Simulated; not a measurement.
**GeSe (Pnma): the PBE gap against the k mesh of the density**

Wanted: the cheapest k mesh of the density that holds the PBE gap of GeSe (Pnma).

Calculated with an electronic-structure code; DFT, PBE, plane waves, PAW.

Most raw output is cut from this account.

The database entry behind the starting cell differs from later determinations by our own check (about 0.3 % short), so it need not match the best structure at ambient conditions.

**1. The structure**

Symmetry: Pnma, No. 62, orthorhombic system. The conventional cell has a = 10.790 Å, b = 3.820 Å, c = 4.380 Å, α = 90.00°, β = 90.00°, γ = 90.00°. Nearest to Ge lie 3 Se at 2.54 to 2.58 Å. Nearest to Se lie 3 Ge at 2.54 to 2.58 Å. Farther neighbours and most contacts between anions are not listed.

The cell and positions come from the Crystallography Open Database and are kept as given unless a step says otherwise. The default PAW set here is soft_2. Its files were made with PBE.

**2. k mesh of the density: 1×2×2**

Contents of input.yaml:

```yaml
crystal:
  lattice:
    - [10.79, 0.0, 0.0]
    - [0.0, 3.82, 0.0]
    - [0.0, 0.0, 4.38]
  atoms:
    - { symbol: Ge, position: [0.121, 0.75, 0.894] }
    - { symbol: Ge, position: [0.621, 0.75, 0.606] }
    - { symbol: Ge, position: [0.379, 0.25, 0.394] }
    - { symbol: Ge, position: [0.879, 0.25, 0.106] }
    - { symbol: Se, position: [0.852, 0.75, 0.497] }
    - { symbol: Se, position: [0.352, 0.75, 0.003] }
    - { symbol: Se, position: [0.648, 0.25, 0.997] }
    - { symbol: Se, position: [0.148, 0.25, 0.503] }
kpoints:
  mp_grid: { grid: [1, 2, 2] }
  band_path:
    path:
      - [0.0, 0.0, 0.0]
      - [0.5, 0.0, 0.0]
      - [0.5, 0.5, 0.0]
      - [0.0, 0.5, 0.0]
      - [0.0, 0.0, 0.5]
      - [0.5, 0.0, 0.5]
      - [0.5, 0.5, 0.5]
      - [0.0, 0.5, 0.5]
      - [0.0, 0.0, 0.3333333333]
    npoints: 1
hamiltonian:
  xc: pbe
scf:
  occupations: { method: fixed }
  n_extra_bands: 6
output:
  eigenvalues: true
```

Command:

```console
$ dft run input.yaml --threads 3 --pin off --max-ram 92160MiB --backend cuda --events-out ev --progress --plain --runs-dir out --devices 1 --max-vram 13GiB
```

The job ended after 7.2 s (1 × NVIDIA H100 80GB HBM3 (shared by 6 runs) with 3 threads of AMD EPYC 7R13 (Zen 3), shared host; peak memory 0.95 GiB).

Numbers from this step:

| Property | Result |
| --- | --- |
| gap | 0.5874 eV |
| valence top at | k = (0.000, 0.000, 0.333) |
| conduction bottom at | Γ |
| least direct gap | 0.6769 eV |

The gap is indirect, with the least direct gap 0.09 eV higher.

**3. k mesh of the density: 2×4×4**

input.yaml: that of step 2 with these lines changed.

```diff
@@ -15,3 +15,3 @@
 kpoints:
-  mp_grid: { grid: [1, 2, 2] }
+  mp_grid: { grid: [2, 4, 4] }
   band_path:
@@ -35 +35,5 @@
   eigenvalues: true
+  write_density: true
+  write_potential: true
+  elf: true
+  volumetric_format: npy
```

The job ended after 8.3 s (1 × NVIDIA H100 80GB HBM3 (shared by 6 runs) with 3 threads; peak memory 0.98 GiB).

Numbers from this step:

| Item | Value |
| --- | --- |
| gap | 0.6394 eV |
| valence top at | k = (0.000, 0.000, 0.333) |
| conduction bottom at | Γ |
| least direct gap | 0.7349 eV |

The gap is 0.639 eV, +0.052 eV from the run before at this level.

**4. k mesh of the density: 2×6×6 (the default)**

input.yaml, the sections that differ from step 3:

```yaml
kpoints:
  mp_grid: { grid: [2, 6, 6] }
  band_path:
    path:
      - [[0.0, 0.0, 0.0], [0.5, 0.0, 0.0], [0.5, 0.5, 0.0], [0.0, 0.5, 0.0], [0.0, 0.0, 0.0], [0.0, 0.0, 0.5], [0.5, 0.0, 0.5], [0.5, 0.5, 0.5], [0.0, 0.5, 0.5], [0.0, 0.0, 0.5]]
      - [[0.5, 0.0, 0.0], [0.5, 0.0, 0.5]]
      - [[0.0, 0.5, 0.0], [0.0, 0.5, 0.5]]
      - [[0.5, 0.5, 0.0], [0.5, 0.5, 0.5]]
    npoints: 10
scf:
  occupations: { method: fermi_dirac, width: 0.02 }
  n_extra_bands: 6
# crystal, hamiltonian, output: as in step 3
```

Elapsed: 14 s, on 1 × NVIDIA H100 80GB HBM3 (shared by 6 runs) with 3 threads; peak memory 1.1 GiB.

Numbers from this step:

* gap: 0.6361 eV
* valence top at: k = (0.000, 0.000, 0.333)
* conduction bottom at: Γ
* least direct gap: 0.7331 eV

The gap is 0.636 eV, −0.003 eV from the run before at this level.

**5. k mesh of the density: 4×10×8**

input.yaml, the sections that differ from step 4:

```yaml
kpoints:
  mp_grid: { grid: [4, 10, 8] }
  band_path:
    path:
      - [0.0, 0.0, 0.0]
      - [0.5, 0.0, 0.0]
      - [0.5, 0.5, 0.0]
      - [0.0, 0.5, 0.0]
      - [0.0, 0.0, 0.5]
      - [0.5, 0.0, 0.5]
      - [0.5, 0.5, 0.5]
      - [0.0, 0.5, 0.5]
      - [0.0, 0.0, 0.3333333333]
    npoints: 1
scf:
  occupations: { method: fixed }
  n_extra_bands: 6
output:
  eigenvalues: true
# crystal, hamiltonian: as in step 4
```

Elapsed: 15 s, on 1 × NVIDIA H100 80GB HBM3 (shared by 6 runs) with 3 threads; peak memory 0.98 GiB; 13 s of CPU time.

Numbers from this step:

```
gap                  : 0.6381 eV
valence top at       : k = (0.000, 0.000, 0.333)
conduction bottom at : Γ
least direct gap     : 0.7358 eV
```

The gap is 0.638 eV, +0.002 eV from the run before at this level.

**6. The series**

Differences are against the last row; a negative gap means that bands overlap, and a run with a band path holds that path's time. Times are wall times on 1 × NVIDIA H100 80GB HBM3 (shared by 6 runs) with 3 threads of AMD EPYC 7R13 (Zen 3), shared host, good to a factor of about two.

```csv
k mesh of the density,gap (eV),direct gap (eV),gap error (eV),energy error (meV/atom),irreducible k,time
1×2×2,0.587,0.677,−0.051,+182.2,4,7.2 s
2×4×4,0.639,0.735,+0.001,−2.2,18,8.3 s
2×6×6,0.636,0.733,−0.002,+3.7,32,14 s
4×10×8,0.638,0.736,+0.000,+0.0,90,15 s
```

**7. Results**

```json
{
  "1×2×2": "0.587 eV",
  "2×4×4": "0.639 eV",
  "2×6×6": "0.636 eV",
  "4×10×8": "0.638 eV"
}
```

**Reading.** The gap holds to 0.02 eV from 2×4×4 on. At 1×2×2 the gap is off by −0.051 eV and the energy by +182 meV/atom. The gap is read over the mesh and added points near the edges, so meshes differ mainly through the density and, for a hybrid, the exchange operator.

[Paths, hosts, dates, memory and timing lines, banners, echoed tables and standing remarks are left out of the program output.]

[Logs are printed without paths, hosts, clocks, repeated set-up lines and the standing remarks that a program may print on its own settings, such as how far it seeks lower states.]

[Runs of the session that timed out or met a known fault of the program may be left out.]

[Cells called generated may have been cut or substituted from an entry of the Crystallography Open Database or the Materials Project.]

[Hosts, paths, dates, database ids (printed as entryN), source tags and the programs' standing remarks are cut or masked in the printed files.]
